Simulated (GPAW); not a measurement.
**TiO2 (Anatase): converging an optical spectrum**

Aim: the k-mesh of the sum at mesh points that the static response and the spectrum of TiO2 (Anatase) need.

Program: GPAW 26.7.0. Level of theory: DFT, PBE, plane-wave PAW (GPAW data sets), scalar-relativistic, RPA, optical limit. Results are calculated unless marked as measured.

**1. The starting structure**

It takes space group I4_1/amd (No. 141, tetragonal). Conventional cell: a = 3.784 Å, b = 3.784 Å, c = 9.515 Å, α = 90.00°, β = 90.00°, γ = 90.00°. Nearest to Ti lie 6 O at 1.93 to 1.98 Å. Nearest to O lie 3 Ti at 1.93 to 1.98 Å. Farther neighbours and most contacts between anions are not listed.

**2. Ground state**

First the ground state: is it a metal or has it a gap?

The input, gs.py:

```python
from ase import Atoms
from ase.dft.bandgap import bandgap
from gpaw import GPAW, PW, FermiDirac

atoms = Atoms(['Ti', 'Ti', 'O', 'O', 'O', 'O'],
              cell=[[-1.892100000000, 1.892100000000, 4.757300000000],
                    [1.892100000000, -1.892100000000, 4.757300000000],
                    [1.892100000000, 1.892100000000, -4.757300000000]],
              scaled_positions=[[0.750000000000, 0.250000000000, 0.500000000000],
                                [0.000000000000, 0.000000000000, 0.000000000000],
                                [0.791900000000, 0.791900000000, 0.000000000000],
                                [0.541900000000, 0.041900000000, 0.500000000000],
                                [0.958100000000, 0.458100000000, 0.500000000000],
                                [0.208100000000, 0.208100000000, 0.000000000000]],
              pbc=[True, True, True])
atoms.calc = GPAW(mode=PW(550), xc='PBE', kpts={'size': (9, 9, 9), 'gamma': True},
                  occupations=FermiDirac(0.05), maxiter=150, txt='gs.txt')
print('energy (eV)', atoms.get_potential_energy())
print('Fermi level (eV)', atoms.calc.get_fermi_level())
print('valence electrons', atoms.calc.get_number_of_electrons())
print('gap (eV)', bandgap(atoms.calc, output=None)[0])
print('direct gap (eV)', bandgap(atoms.calc, direct=True, output=None)[0])
atoms.calc.write('gs.gpw')
```

Run with:

```console
$ OMP_NUM_THREADS=1 python gs.py
```

Numbers of over 12 decimals in the logs are rounded to 6 here.

The log of the run:

```text
__  _  _
 | _ |_)|_||  |
 |__||  | ||/\| - 26.7.0

Versions:
  Python: 3.12.14
  ASE:    3.29.0
  Numpy:  2.5.5
  Scipy:  1.18.1
  Libxc:  7.0.0

Input parameters:
  mode=PW(ecut=550.0),
  kpts=MonkhorstPack(size=(9, 9, 9), gamma=True),
  maxiter=150,
  occupations=Occupations(name='fermi-dirac', width=0.05, fixmagmom=False),
  xc=XC(name='PBE')

Diagonalizing LCAO Hamiltonian
Converting LCAO to pw mode

       O

[...]
|         31 |         9.477 |     0.000 |
|         32 |        10.491 |     0.000 |

Gap: 2.128 eV
Transition (v -> c):
  (s=0, k=34, n=23, [0.44, -0.44, 0.00]) -> (s=0, k=0, n=24, [0.00, 0.00, 0.00])
Direct/indirect transitions are different
Direct gap: 2.478 eV
Transition at: (s=0, k=13, n=23, [0.22, 0.22, -0.22])

--- standard output ---
energy (eV) -51.563944
Fermi level (eV) 5.149980
valence electrons 48.0
gap (eV) 2.128130
direct gap (eV) 2.477807
[key lines of the parts left out:]
Converged in 11 steps
Free energy:     -51.563944
dipole moment: (-26.576938, -6.877834, 11.372162)  # |e|*Ang
```

Run time: 3.2 min. Hardware: 1 thread of Arm Neoverse V1, shared host; peak memory 0.29 GiB.

There is a gap, 2.13 eV on this mesh (points off the mesh can give less), so no carriers' term is needed.

**3. Bands on a coarser mesh, 5×5×5**

The response needs many more empty bands than the density does.

The input, nscf.py:

```python
from ase.dft.bandgap import bandgap
from gpaw import GPAW, FermiDirac

calc = GPAW('gs.gpw').fixed_density(kpts={'size': (5, 5, 5), 'gamma': True}, nbands=68, convergence={'bands': 62},
                                    occupations=FermiDirac(0.001), txt='nscf.txt')
print('gap (eV)', bandgap(calc, output=None)[0])
print('direct gap (eV)', bandgap(calc, direct=True, output=None)[0])
print('top band over the Fermi level (eV)', min(calc.get_eigenvalues(kpt=k)[61] for k in range(len(calc.get_ibz_k_points()))) - calc.get_fermi_level())
calc.write('full.gpw', mode='all')
```

Run with:

```console
$ OMP_NUM_THREADS=1 python nscf.py
```

The log of the run:

```text
Diagonalizing LCAO Hamiltonian
Converting LCAO to pw mode
convergence criteria:
- Maximum integral of absolute [eigenst]ate change: 4e-08 eV^2 / valence electron
maximum number of iterations: 150

SCF iterations
|iter     |      energy | eigst |  dens |
|iter:   1||             | +3.03 |       |
|iter:   2||             | +1.81 |       |
|iter:   3||             | +0.54 |       |
[...]
|iter:  14||             | -6.92 |       |
|iter:  15||             | -7.33 |       |
|iter:  16||             | -7.65c|       |
SCF steps: 16
  __  _  _
 | _ |_)|_||  |
 |__||  | ||/\| - 26.7.0

Versions:
  Python: 3.12.14
  ASE:    3.29.0
  Numpy:  2.5.5
  Scipy:  1.18.1
  Libxc:  7.0.0

Input parameters:
  mode=PW(ecut=550.0),
  convergence={'bands': 62},
  gpts=array([30, 30, 30]),
  kpts=MonkhorstPack(size=(5, 5, 5), gamma=True),
  maxiter=150,
  nbands=68,
  occupations=Occupations(name='fermi-dirac', width=0.001, fixmagmom=False),
  parallel={},
  xc=XC(name='PBE')

--- standard output ---
gap (eV) 2.144881
direct gap (eV) 2.485086
top band over the Fermi level (eV) 31.863633
```

Run time: 1.8 min. Hardware: 1 thread; peak memory 0.26 GiB.

**4. Spectrum**

A change of the response mesh tests the sum over the zone.

The input, df.py:

```python
from gpaw.response.df import DielectricFunction

df = DielectricFunction('full.gpw', frequencies={'type': 'nonlinear', 'domega0': 0.03, 'omega2': 8},
                        ecut=70,
                        eta=0.12,
                        nbands=62,
                        txt='df.txt')
for direction in ['x']:
    df.get_dielectric_function(xc='RPA', direction=direction, filename=f'df_{direction}.csv')
```

Run with:

```console
$ OMP_NUM_THREADS=1 python df.py
```

The log of the run:

```text
Using integrator: PointIntegrator
NonLinearFrequencyDescriptor(from 0.000 to 91.912 eV, 533 points)
Nonperiodic BCs:  [False False False]
Using integrator: PointIntegrator
NonLinearFrequencyDescriptor(from 0.000 to 91.912 eV, 533 points)
Nonperiodic BCs:  [False False False]

Calculating chi0 body with:
    Ground state adapter containing:
    Number of spins: 1
    Number of kpoints: 125
    Number of irreducible kpoints: 18
    Number of completely occupied states: 24
    Number of partially occupied states: 24

    Linear response parametrization:
    q_c: [0.0, 0.0, 0.0]
[...]
Calculating chi0 optical extensions with:
    Ground state adapter containing:
    Number of spins: 1
    Number of kpoints: 125
    Number of irreducible kpoints: 18
    Number of completely occupied states: 24
    Number of partially occupied states: 24

    Linear response parametrization:
    Number of frequency points: 533
    Planewave cutoff: 70.0
    Number of bands: 62
    Number of planewaves: 103
    Broadening (eta): 0.12
Integrating chi0 head and wings.

Symmetries of q_c:
    Direct symmetries (Uq -> q): 8
    Indirect symmetries (TUq -> q): 8
In total 16 allowed symmetries.

18 groups of equivalent kpoints. 85.6% reduction.

Integral kind: spectral function wings
```

Elapsed: 24 s, on 1 thread; peak memory 0.51 GiB.

The Im ε, E ∥ x has structure finer than the step of the table below, so its rows give means over 0.25 eV, whole bins alone (the curve runs from 0 to 14.0 eV). Peaks (eV: height): 2.547: 2.82, 4.200: 8.91, 4.934: 8.13, 6.441: 6.48, 6.875: 7.37, 8.767: 4.19.

Sum at mesh points, not converged in k; values under the direct gap are tails of Lorentzian lines. The Im ε, E ∥ x by photon energy; means over each step:

```tsv
photon energy (eV)	Im ε, E ∥ x
0.25	0.0137
0.50	0.0282
0.75	0.0445
1.00	0.0640
1.25	0.0892
1.50	0.125
1.75	0.183
2.00	0.307
2.25	0.779
2.50	2.40
2.75	1.67
3.00	1.44
3.25	3.58
3.50	5.53
3.75	6.51
4.00	7.36
4.25	8.14
4.50	6.06
4.75	6.95
5.00	7.68
5.25	6.98
5.50	6.12
5.75	4.61
6.00	3.85
6.25	4.34
6.50	5.85
6.75	5.61
7.00	6.01
7.25	4.80
7.50	4.06
7.75	3.31
8.00	3.23
8.25	3.16
8.50	2.97
8.75	3.96
9.00	3.90
9.25	2.57
9.50	1.47
9.75	1.27
10.00	1.36
10.25	1.31
10.50	1.29
10.75	1.15
11.00	1.12
11.25	1.09
11.50	0.967
11.75	0.991
12.00	0.904
12.25	1.07
12.50	1.01
12.75	0.889
13.00	0.767
13.25	0.809
13.50	0.811
13.75	0.841
```

**5. K-mesh of the sum at mesh points**

A plain sum over mesh points converges slowly, because sharp features of the joint density of states are sampled at few places.

df.py is that of step 4.

Each run of this series follows a band step on its own mesh, and only the first axis is run.

```tsv
k-mesh of the sum at mesh points	electronic dielectric constant ε∞ along x	against the last (%)	curve against the last (%)	time	memory (GiB)
5×5×5	6.075	+1.13	13.8	2.2 min	0.51
6×6×6	6.01	+0.05	13.2	3.6 min	0.52
7×7×7	6.006	-0.01	11.5	4.7 min	0.52
9×9×9	6.008	+0.02	5.4	8.9 min	0.53
10×10×10	6.007	+0.00	0.0	12 min	0.53
```

The curve's departure is the area between Im ε of a run and of the last, over the area under the last, as far as both reach. Times are for 1 thread of Arm Neoverse V1, shared host, the bands' step included.

The Im ε has structure finer than the step of the table below, so its rows give means over 0.25 eV, whole bins alone (the curve runs from 0 to 14.0 eV). Peaks (eV: height): 5×5×5 2.547: 2.82, 4.200: 8.91, 4.934: 8.13, 6.441: 6.48, 6.875: 7.37, 8.767: 4.19; 7×7×7 3.893: 7.76, 4.607: 7.75, 6.875: 6.09, 7.966: 5.65; 10×10×10 4.200: 8.02, 5.029: 8.01, 7.438: 6.20.

The runs together. Table of Im ε by photon energy; means over each step:

```tsv
photon energy (eV)	5×5×5	7×7×7	10×10×10
0.25	0.0137	0.0129	0.0129
0.50	0.0282	0.0266	0.0264
0.75	0.0445	0.0418	0.0415
1.00	0.0640	0.0597	0.0591
1.25	0.0892	0.0821	0.0811
1.50	0.125	0.113	0.111
1.75	0.183	0.159	0.154
2.00	0.307	0.248	0.231
2.25	0.779	0.529	0.437
2.50	2.40	1.46	1.11
2.75	1.67	1.40	2.12
3.00	1.44	2.85	2.65
3.25	3.58	3.48	3.28
3.50	5.53	4.48	4.86
3.75	6.51	7.17	6.82
4.00	7.36	7.13	7.65
4.25	8.14	7.32	7.80
4.50	6.06	7.63	6.72
4.75	6.95	7.36	6.79
5.00	7.68	7.15	7.83
5.25	6.98	6.89	6.91
5.50	6.12	5.23	5.53
5.75	4.61	4.44	4.22
6.00	3.85	4.21	3.96
6.25	4.34	4.60	4.11
6.50	5.85	4.51	4.79
6.75	5.61	5.67	5.19
7.00	6.01	5.39	5.50
7.25	4.80	4.52	5.53
7.50	4.06	4.30	5.84
7.75	3.31	4.79	4.39
8.00	3.23	5.43	3.78
8.25	3.16	4.02	3.22
8.50	2.97	2.50	2.59
8.75	3.96	2.22	2.86
9.00	3.90	2.46	2.73
9.25	2.57	2.18	2.28
9.50	1.47	1.71	2.09
9.75	1.27	1.93	1.56
10.00	1.36	1.75	1.52
10.25	1.31	1.40	1.43
10.50	1.29	1.19	1.23
10.75	1.15	1.07	1.14
11.00	1.12	1.07	1.08
11.25	1.09	0.977	0.978
11.50	0.967	0.995	1.03
11.75	0.991	1.04	0.935
12.00	0.904	1.01	1.06
12.25	1.07	1.08	1.05
12.50	1.01	0.899	0.931
12.75	0.889	0.842	0.868
13.00	0.767	0.872	0.816
13.25	0.809	0.787	0.818
13.50	0.811	0.830	0.833
13.75	0.841	0.859	0.832
```

From 6×6×6 on, the result stays within 1 % of the last run, at 29 % of its time. The curve still moves by 5 % between the last two runs.

**6. Outcome**

| Property | Result |
| --- | --- |
| k-mesh of the sum at mesh points | 6×6×6 (6.010, 3.6 min) |

In words: Settings that hold the static response within 1 %: k-mesh of the sum at mesh points: 6×6×6. The cheapest run is off by 1.1 %. The other settings weren't varied here. Convergence concerns the numerics only. Excitons and phonon-assisted transitions are missing; PBE gaps are as a rule too small, which pulls the onset down and ε∞ up. In this version of GPAW the matrix elements of the optical limit are incomplete, which can lower ε − 1 by up to a tenth where first-row anions or d states rule, and shift it by more in d metals. In the base run the sum runs over mesh points 0.47 Å⁻¹ apart with no interpolation, so peaks are partly noise of the mesh and static values carry its error. Besides steps told in other documents, this task had 2 steps that ran out of time; those not told in a step above aren't shown.

[Machine, clock and banner lines and Python warnings are left out of the logs.]

[Logs are printed without paths, hosts, clocks, repeated set-up lines and the standing remarks that a program may print on its own settings, such as how far it seeks lower states.]

[Hosts, paths, dates, database ids (printed as entryN), source tags and the programs' standing remarks are cut or masked in the printed files.]
